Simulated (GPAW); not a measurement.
# Local fields in the dielectric function of CdWO4 (P2/c), part 2 of 2

Wanted: the dielectric function of CdWO4 (P2/c), with cost.

GPAW 26.7.0; LDA and many-body steps on it, plane waves.

So far. Step 4 (ALDA response): The static value is 4.70. Step 5 (RPA response, local-field cutoff (6×4×6 mesh, 199 …): The static value is 4.82.

**6. RPA response, fewer bands (6×4×6 mesh, 55 bands, screening to 50 eV, broadening 0.2 eV)**

Level of this step: linear response, RPA, on LDA, plane waves, PAW (GPAW).

run.py reads:

```python
import json
import numpy as np
from gpaw.mpi import world
from gpaw.response.df import DielectricFunction

df = DielectricFunction('full.gpw',
    ecut=50,
    nbands=55,
    eta=0.2,
    frequencies={'type': 'nonlinear', 'domega0': 0.05, 'omega2': 10.0},
    intraband=False,
    txt='df.txt')
res = {'optical': {}, 'eels': []}
for d in 'xyz':
    y0, y = df.get_dielectric_function(direction=d, xc='RPA', filename=None)
    res['optical'][d] = [y0.real, y0.imag, y.real, y.imag]
res['w'] = df.get_frequencies()
for q_c in []:
    res['eels'].append(df.get_eels_spectrum(q_c=q_c, xc='RPA', filename=None))

if world.rank == 0:
    with open('result.json', 'w') as f:
        json.dump(res, f, default=lambda x: x.tolist())
```

Started as:

```sh
$ mpirun -n 8 gpaw python run.py
```

Numbers of over 12 decimals in the logs are rounded to 6 here.

The program printed:

```text
Using integrator: PointIntegrator
NonLinearFrequencyDescriptor(from 0.000 to 79.160 eV, 371 points)
Nonperiodic BCs:  [False False False]
Using integrator: PointIntegrator
NonLinearFrequencyDescriptor(from 0.000 to 79.160 eV, 371 points)
Nonperiodic BCs:  [False False False]

Calculating chi0 body with:
    Ground state adapter containing:
    Number of spins: 1
    Number of kpoints: 144
    Number of irreducible kpoints: 76
    Number of completely occupied states: 50
    Number of partially occupied states: 50
    Occupied states memory: 24.032593 M / cpu

[...]
Ground state adapter containing:
    Number of spins: 1
    Number of kpoints: 144
    Number of irreducible kpoints: 76
    Number of completely occupied states: 50
    Number of partially occupied states: 50
    Occupied states memory: 24.032593 M / cpu

    Linear response parametrization:
    Number of frequency points: 371
    Planewave cutoff: 50.0
    Number of bands: 55
    Number of planewaves: 119
    Broadening (eta): 0.2
Integrating chi0 head and wings.

Symmetries of q_c:
    Direct symmetries (Uq -> q): 2
    Indirect symmetries (TUq -> q): 0
In total 2 allowed symmetries.

  [... matrices ...]
76 groups of equivalent kpoints. 47.222222% reduction.

Integral kind: spectral function wings
```

Elapsed: 13 s, on 8 MPI ranks of Intel Xeon 6975P-C (Granite Rapids), shared host; peak memory 4.6 GiB.

This step gave:

| Quantity | Value |
| --- | --- |
| ε at zero frequency | 2.665 |
| the same without local fields | 3.187 |

**7. RPA response, scissors (6×4×6 mesh, 199 bands, screening to 50 eV, broadening 0.2 eV)**

run.py, as its differences from that of step 6:

```diff
@@ -7,3 +7,3 @@
     ecut=50,
-    nbands=55,
+    nbands=199,
     eta=0.2,
@@ -11,2 +11,3 @@
     intraband=False,
+    eshift=0.5,
     txt='df.txt')
```

Started as:

```sh
$ mpirun -n 8 gpaw python run.py
```

The program printed:

```text
Using integrator: PointIntegrator
NonLinearFrequencyDescriptor(from 0.000 to 127.555 eV, 407 points)
Nonperiodic BCs:  [False False False]
Using integrator: PointIntegrator
NonLinearFrequencyDescriptor(from 0.000 to 127.555 eV, 407 points)
Nonperiodic BCs:  [False False False]

Calculating chi0 body with:
    Ground state adapter containing:
    Number of spins: 1
    Number of kpoints: 144
    Number of irreducible kpoints: 76
    Number of completely occupied states: 50
    Number of partially occupied states: 50
    Occupied states memory: 24.032593 M / cpu

[...]
Number of spins: 1
    Number of kpoints: 144
    Number of irreducible kpoints: 76
    Number of completely occupied states: 50
    Number of partially occupied states: 50
    Occupied states memory: 24.032593 M / cpu

    Linear response parametrization:
    Number of frequency points: 407
    Planewave cutoff: 50.0
    Number of bands: 199
    Number of planewaves: 119
    Broadening (eta): 0.2
Integrating chi0 head and wings.

Symmetries of q_c:
    Direct symmetries (Uq -> q): 2
    Indirect symmetries (TUq -> q): 0
In total 2 allowed symmetries.

  [... matrices ...]
76 groups of equivalent kpoints. 47.222222% reduction.

Integral kind: spectral function wings
```

Run time: 68 s. Hardware: 8 MPI ranks; peak memory 5.7 GiB.

Numbers from this step:

| Property | Result |
| --- | --- |
| ε at zero frequency | 4.400 |
| the same without local fields | 5.015 |

The static value is 4.40.

The ε₂ has structure finer than the step of the table below, so its rows give means over 2 eV, whole bins alone (the curve runs from 0 to 39.8 eV). Peaks (eV: height): xx, no local fields 5.2: 8.82; xx, local fields 5.4: 4.71; yy, no local fields 5.0: 5.51; yy, local fields 6.4: 3.89; zz, no local fields 5.6: 6.85.

RPA, broadening 0.2 eV. ε₂ against photon energy; means over each step:

| photon energy (eV) | xx, no local fields | xx, local fields | yy, no local fields | yy, local fields | zz, no local fields | zz, local fields |
| --- | --- | --- | --- | --- | --- | --- |
| 2 | 0.140 | 0.0867 | 0.0954 | 0.0686 | 0.109 | 0.0956 |
| 4 | 3.31 | 1.61 | 2.15 | 1.35 | 2.27 | 2.00 |
| 6 | 5.77 | 4.20 | 4.44 | 3.52 | 5.40 | 4.43 |
| 8 | 3.35 | 3.74 | 3.35 | 3.16 | 3.49 | 3.58 |
| 10 | 3.24 | 3.00 | 3.56 | 3.30 | 3.44 | 3.45 |
| 12 | 2.61 | 2.52 | 2.52 | 2.67 | 2.21 | 2.21 |
| 14 | 1.74 | 1.71 | 1.91 | 1.80 | 1.87 | 1.70 |
| 16 | 1.69 | 1.50 | 1.79 | 1.62 | 1.80 | 1.57 |
| 18 | 1.36 | 1.20 | 1.41 | 1.27 | 1.56 | 1.37 |
| 20 | 1.14 | 0.966 | 1.25 | 1.01 | 1.31 | 1.07 |
| 22 | 0.977 | 0.879 | 0.941 | 0.845 | 0.965 | 0.939 |
| 24 | 0.801 | 0.778 | 0.760 | 0.719 | 0.717 | 0.717 |
| 26 | 0.612 | 0.636 | 0.674 | 0.663 | 0.575 | 0.569 |
| 28 | 0.573 | 0.579 | 0.571 | 0.556 | 0.495 | 0.467 |
| 30 | 0.491 | 0.495 | 0.480 | 0.455 | 0.495 | 0.461 |
| 32 | 0.467 | 0.429 | 0.431 | 0.380 | 0.476 | 0.422 |
| 34 | 0.434 | 0.361 | 0.406 | 0.330 | 0.420 | 0.361 |
| 36 | 0.363 | 0.309 | 0.390 | 0.328 | 0.347 | 0.300 |
| 38 | 0.331 | 0.306 | 0.341 | 0.322 | 0.336 | 0.303 |

**8. RPA response, no empty band (6×4×6 mesh, 50 bands, screening to 30 eV, broadening 0.2 eV)**

run.py, as its differences from that of step 7:

```diff
@@ -6,4 +6,4 @@
 df = DielectricFunction('full.gpw',
-    ecut=50,
-    nbands=199,
+    ecut=30,
+    nbands=50,
     eta=0.2,
@@ -11,3 +11,2 @@
     intraband=False,
-    eshift=0.5,
     txt='df.txt')
```

Started as:

```sh
$ mpirun -n 8 gpaw python run.py
```

The program printed:

```text
Using integrator: PointIntegrator
NonLinearFrequencyDescriptor(from 0.000 to 73.944 eV, 365 points)
Nonperiodic BCs:  [False False False]
Using integrator: PointIntegrator
NonLinearFrequencyDescriptor(from 0.000 to 73.944 eV, 365 points)
Nonperiodic BCs:  [False False False]

Calculating chi0 body with:
    Ground state adapter containing:
    Number of spins: 1
    Number of kpoints: 144
    Number of irreducible kpoints: 76
    Number of completely occupied states: 50
    Number of partially occupied states: 50
    Occupied states memory: 24.032593 M / cpu

[...]
Ground state adapter containing:
    Number of spins: 1
    Number of kpoints: 144
    Number of irreducible kpoints: 76
    Number of completely occupied states: 50
    Number of partially occupied states: 50
    Occupied states memory: 24.032593 M / cpu

    Linear response parametrization:
    Number of frequency points: 365
    Planewave cutoff: 30.0
    Number of bands: 50
    Number of planewaves: 63
    Broadening (eta): 0.2
Integrating chi0 head and wings.

Symmetries of q_c:
    Direct symmetries (Uq -> q): 2
    Indirect symmetries (TUq -> q): 0
In total 2 allowed symmetries.

  [... matrices ...]
76 groups of equivalent kpoints. 47.222222% reduction.

Integral kind: spectral function wings
```

It took 8.5 s on 8 MPI ranks; peak memory 3.8 GiB.

This step gave:

* ε at zero frequency: 1
* the same without local fields: 1

The run ended normally, though the input holds a fault or crude settings.

The fault put into this input: no empty band.

**9. The runs together**

Times are wall times on 8 MPI ranks of Intel Xeon 6975P-C (Granite Rapids), shared host, good to a factor of about two.

| run | ε(0) | without local fields | time |
| --- | --- | --- | --- |
| RPA response | 4.63 | 5.31 | 4 min |
| ALDA response | 4.70 | 5.31 | 2 min |
| RPA response, local-field cutoff (6×4×6 mesh, 199 bands, screening to 15 eV, broadening 0.2 eV) | 4.82 | 5.31 | 1.8 min |
| RPA response, fewer bands (6×4×6 mesh, 55 bands, screening to 50 eV, broadening 0.2 eV) | 2.66 | 3.19 | 13 s |
| RPA response, scissors (6×4×6 mesh, 199 bands, screening to 50 eV, broadening 0.2 eV) | 4.40 | 5.01 | 68 s |

**10. Summary of results**

| Property | Result |
| --- | --- |
| RPA response | ε(0) 4.63 |
| ALDA response | ε(0) 4.70 |
| RPA response, local-field cutoff (6×4×6 mesh, 199 bands, screening to 15 eV, broadening 0.2 eV) | ε(0) 4.82 |
| RPA response, fewer bands (6×4×6 mesh, 55 bands, screening to 50 eV, broadening 0.2 eV) | ε(0) 2.66 |
| RPA response, scissors (6×4×6 mesh, 199 bands, screening to 50 eV, broadening 0.2 eV) | ε(0) 4.40 |

What this shows: In the optical limit the electronic ε(0) is 4.63, against 5.31 without local fields. ALDA response: ε(0) = 4.70. RPA response, local-field cutoff (6×4×6 mesh, 199 bands, screening to 15 eV, broadening 0.2 eV): ε(0) = 4.82. RPA response, fewer bands (6×4×6 mesh, 55 bands, screening to 50 eV, broadening 0.2 eV): ε(0) = 2.66. RPA response, scissors (6×4×6 mesh, 199 bands, screening to 50 eV, broadening 0.2 eV): ε(0) = 4.40. Measured: 4.46 ± 0.01 (xx component, along a, 2017). ε(0) converges slowly with a Γ-centred mesh, and this one is not shown settled. Unless a shift is named, the levels are those of the density functional, and only a kernel with a long-range part can bind an exciton.

[Paths, hosts, dates, memory and timing lines, banners, echoed tables and standing remarks are left out of the program output.]

[Logs are printed without paths, hosts, clocks, repeated set-up lines and the standing remarks that a program may print on its own settings, such as how far it seeks lower states.]

[Runs of the session that timed out or met a known fault of the program may be left out.]

[Hosts, paths, dates, database ids (printed as entryN), source tags and the programs' standing remarks are cut or masked in the printed files.]
